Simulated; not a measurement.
# EuNiGe3: which magnetic order is lowest, part 2 of 2

A self-consistent run ends on one state, which hangs on the start. Several orders of EuNiGe3 are therefore started and their energies compared.

Plane-wave spin-polarised DFT; first run at PBEsol with U = 6 eV on Eu f; each input names its own settings.

So far, largest site moment (μB): step 2 (run 1 (ferro ++)) 6.88; step 3 (run 2 (ferri +−)) 6.88; step 4 (start 3: antiferro q=(1/2,1/2,1/2) +−+−) 6.89.

In doubt: couplings from runs with rigid moments are approximate, which bears on exchange couplings and what follows from them.

### 5. Order 4, typed as antiferro q=(0,1/2,0) +−+−

Level of this step: PBEsol with U = 6 eV on Eu f; plane-wave spin-polarised DFT, collinear, default PAW files, self-consistent single point.

This order needs a doubled cell of 10 atoms.

This run holds the same structure in another cell (a 11.568 → 5.784 Å, b 9.813 → 11.568 Å, c 4.332 → 5.784 Å, α 90.0 → 136.0°, β 68.0 → 136.0°, γ 32.0 → 63.9°).

File input.yaml:

```yaml
crystal:
  lattice:
    - [-2.16576158, 2.16576158, 4.90647987]
    - [4.33152316, -4.33152316, 9.81295974]
    - [2.16576158, 2.16576158, -4.90647987]
  atoms:
    - { symbol: Eu, position: [0.00163299, 0.000816495, 0.0], spin: 7.0 }
    - { symbol: Eu, position: [0.00163299, 0.500816495, 0.0], spin: -7.0 }
    - { symbol: Ni, position: [0.34593768, 0.17296884, 0.0], spin: 1.0 }
    - { symbol: Ni, position: [0.34593768, 0.67296884, 0.0], spin: -1.0 }
    - { symbol: Ge, position: [0.24737291, 0.373686455, 0.5] }
    - { symbol: Ge, position: [0.24737291, 0.873686455, 0.5] }
    - { symbol: Ge, position: [0.74737291, 0.123686455, 0.5] }
    - { symbol: Ge, position: [0.74737291, 0.623686455, 0.5] }
    - { symbol: Ge, position: [0.58318451, 0.291592255, 0.0] }
    - { symbol: Ge, position: [0.58318451, 0.791592255, 0.0] }
magnetization:
  spin_polarized: true
kpoints:
  mp_grid: { grid: [14, 7, 14] }
hamiltonian:
  xc: pbesol
  hubbard:
    sites: [{ species: Eu, l: f, u_eff: 6.0 }]
    projectors: ortho-atomic
scf:
  occupations: { method: fermi_dirac, width: 0.1 }
  lower_state_search: "off"
checkpoint:
  write: ground.run
  compress: false
  write_wavefunctions: false
  write_every: 100000
```

The run is started by

```bash
$ dft run input.yaml --threads 4 --pin off --max-ram 8192MiB --backend cpu --events-out ev --progress --plain --runs-dir out
```

Numbers of over 12 decimals in the logs are rounded to 6 here.

The log of the run:

```text
Engine: dft, aarch64-unknown-linux-gnu
Pseudopotentials: kind: paw
Pseudopotential: Eu, paw, valence charge 17, recommended cutoff 420 eV (normal), Eu.paw
Pseudopotential: Ni, paw, valence charge 18, recommended cutoff 420 eV (normal), Ni.paw
Pseudopotential: Ge, paw, valence charge 14, recommended cutoff 420 eV (normal), Ge.paw
Functional definition: PBEsol
  exchange = pbesol_x
  correlation = pbesol_c
Crystal: 10 atoms, lattice volume = 184.112 Å³
Basis set: ecut = 420 eV, 3569 PW (Γ)
[...]
SCF iter  11: F=—  HF=-54464.928796 eV  |F-HF|=—  |Δ(HF+E_count)|=   8.11e-3  Δρ=1.54e-3 (↑1.54e-3 ↓1.54e-3)  dr2=3.84e-3  dr2_m=2.68e-3  M=0.000 μB ∫|m|=14.288 μB  β_m=0.72  ethr=7.12e-7  ⟨swp⟩=5.0  Hψ=102417  notcnv=0  defer=2
SCF iter  12: F=—  HF=-54464.929384 eV  |F-HF|=—  |Δ(HF+E_count)|=   5.88e-4  Δρ=1.01e-3 (↑1.01e-3 ↓1.01e-3)  dr2=2.49e-3  dr2_m=9.44e-4  M=0.000 μB ∫|m|=14.280 μB  β_m=0.67  ethr=7.12e-7  ⟨swp⟩=4.5  Hψ=93885  notcnv=0  defer=13
Error: SIGTERM received: cancelled by the caller after 12 completed SCF iterations
```

Run time: 8.3 min. Hardware: 4 threads of Arm Neoverse V1, shared host; peak memory 7.3 GiB.

Residual by cycle:

cycle, log10 residual and a bar from the least value:
```
        1        1.4 ##############################
        2        0.7 #########################
        3        0.6 #########################
        4       -0.5 #################
        5       -0.5 #################
        6       -0.8 ###############
        7       -0.9 ###############
        8       -2.3 #####
        9       -3.0 
       10       -1.1 #############
       11       -2.4 ####
       12       -2.6 ##
```

The run was cut off at its time limit.

After 12 cycles the residual stands at 0.0025.

The program's message: “Error: SIGTERM received: cancelled by the caller after 12 completed SCF iterations”

### 6. Order 5, typed as antiferro q=(1/2,1/2,1/2) +−−+

A self-consistent run from these starting moments shows which magnetic state they lead to.

This order needs a doubled cell of 10 atoms.

input.yaml, the sections that differ from step 5:

```yaml
crystal:
  lattice:
    - [-4.33152316, 4.33152316, 9.81295974]
    - [0.0, 0.0, 9.81295974]
    - [0.0, 4.33152316, 0.0]
  atoms:
    - { symbol: Eu, position: [0.0, 0.00163299, 0.0], spin: 7.0 }
    - { symbol: Eu, position: [0.5, 0.00163299, 0.0], spin: -7.0 }
    - { symbol: Ni, position: [0.0, 0.34593768, 0.0], spin: -1.0 }
    - { symbol: Ni, position: [0.5, 0.34593768, 0.0], spin: 1.0 }
    - { symbol: Ge, position: [0.5, 0.74737291, 0.5] }
    - { symbol: Ge, position: [0.0, 0.74737291, 0.5] }
    - { symbol: Ge, position: [0.0, 0.24737291, 0.5] }
    - { symbol: Ge, position: [0.5, 0.24737291, 0.5] }
    - { symbol: Ge, position: [0.0, 0.58318451, 0.0] }
    - { symbol: Ge, position: [0.5, 0.58318451, 0.0] }
kpoints:
  mp_grid: { grid: [7, 14, 14] }
# magnetization, hamiltonian, scf, checkpoint: as in step 5
```

The log of the run:

```text
[...]
Crystal: 10 atoms, lattice volume = 184.112 Å³
Basis set: ecut = 420 eV, 3569 PW (Γ), FFT grids on a1−a2−a3, a2, a3
Bands: 102, of which v1, the nominal top of the filled ones, is band 77 counted from 1 (76 counted from 0)
Symmetry: 8 space group operations
[...]
k-points: 144 of 1372 (time reversal used)
[...]
Free energy (F): -54464.930937 eV
[...]
Internal energy: -54464.821361 eV  (E = F + TS)
E sigma→0 (E₀):  -54464.876149 eV
Entropy (-TS):   -0.109577 eV (-10.958 meV/atom)
Fermi energy:    13.078885 eV
[...]
Occupation matrices written to <dir>
[key lines of the parts left out:]
SCF converged after 17 iterations
Magnetization: 0.0000 μB (77.0000 up, 77.0000 down)
```

The job ended after 3.2 min (4 threads; peak memory 3.7 GiB; 13 min of CPU time).

The run ends antiferromagnetic, with moments up to 6.89 μB; some typed moments fell under 0.15 μB, 0.250 meV an atom below the first run in free energy.

### 7. The states side by side

Lowest of the starts tried; no proof of the ground state; magnetic atoms are those with over 0.25 μB in the lowest state with moments; «order kept» is no where a typed moment turned over or fell under 0.15 μB. Ranking, by row:

| typed order | final state | order kept | energy over the lowest (meV an atom) | energy (meV a magnetic atom) | largest moment (μB) | net moment (μB a cell) | atoms |
| --- | --- | --- | --- | --- | --- | --- | --- |
| antiferro q=(1/2,1/2,1/2) +-+- | antiferromagnetic | no | 0 | 0 | 6.886 | 0 | 10 |
| antiferro q=(1/2,1/2,1/2) +--+ | antiferromagnetic | no | 0 | 0 | 6.886 | 0 | 10 |
| ferro ++ | ferromagnetic | no | 0.25 | 1.249 | 6.88 | 6.954 | 5 |
| ferri +- | ferromagnetic | no | 0.25 | 1.249 | 6.88 | 6.954 | 5 |

### 8. Summary of results

```
lowest state found                : antiferromagnetic (typed antiferro q=(1/2,1/2,1/2) +−+−)
largest site moment in that state : 6.89 μB
net moment a cell in that state   : 0 μB
next state                        : ferromagnetic, 1.25 meV a magnetic atom higher
```

In words: Of the runs that finished, the antiferromagnetic state from the start «antiferro q=(1/2,1/2,1/2) +−+−» lies lowest, with moments up to 6.89 μB, 1.2 meV a magnetic atom below the next, a ferromagnetic state. The two lowest states lie so close that the mesh, the functional or spin–orbit coupling could swap them. A coupling run on the lowest state with moments reads a negative rotation (-0.64 meV a cell at q = (0.29, 0.00, 0.00) of its cell, a point of a coarse mesh), so another order, collinear or not, may lie lower; for orders in the ranking the self-consistent energies outweigh this reading. Not in the ranking, since the run did not finish: «antiferro q=(0,1/2,0) +−+−».

To bear in mind: Only free energies at a smearing of 0.1 eV are compared; with states at the Fermi level the differences shift at zero width. Only 2 distinct end states were reached, which is no proof of the ground state: further patterns and wavevectors are not in the ranking. The cell is a computed entry of a database, at its computed volume; whether it is the phase that this substance takes at low temperature was not checked, so the results belong to this structure alone. The program's own search for lower states was off in the run that this rests on. The 4f shell is half filled, so it carries no orbital moment to first order.

[Logs and program files are shortened in this print: banners, set-up blocks, solver, clock and traceback lines can be left out without a mark of their own.]

[Logs are printed without paths, hosts, clocks, repeated set-up lines and the standing remarks that a program may print on its own settings, such as how far it seeks lower states.]

[Hosts, paths, dates, database ids (printed as entryN), source tags and the programs' standing remarks are cut or masked in the printed files.]

[Where a cell is said to come from a database of computed structures, the database is the Materials Project.]
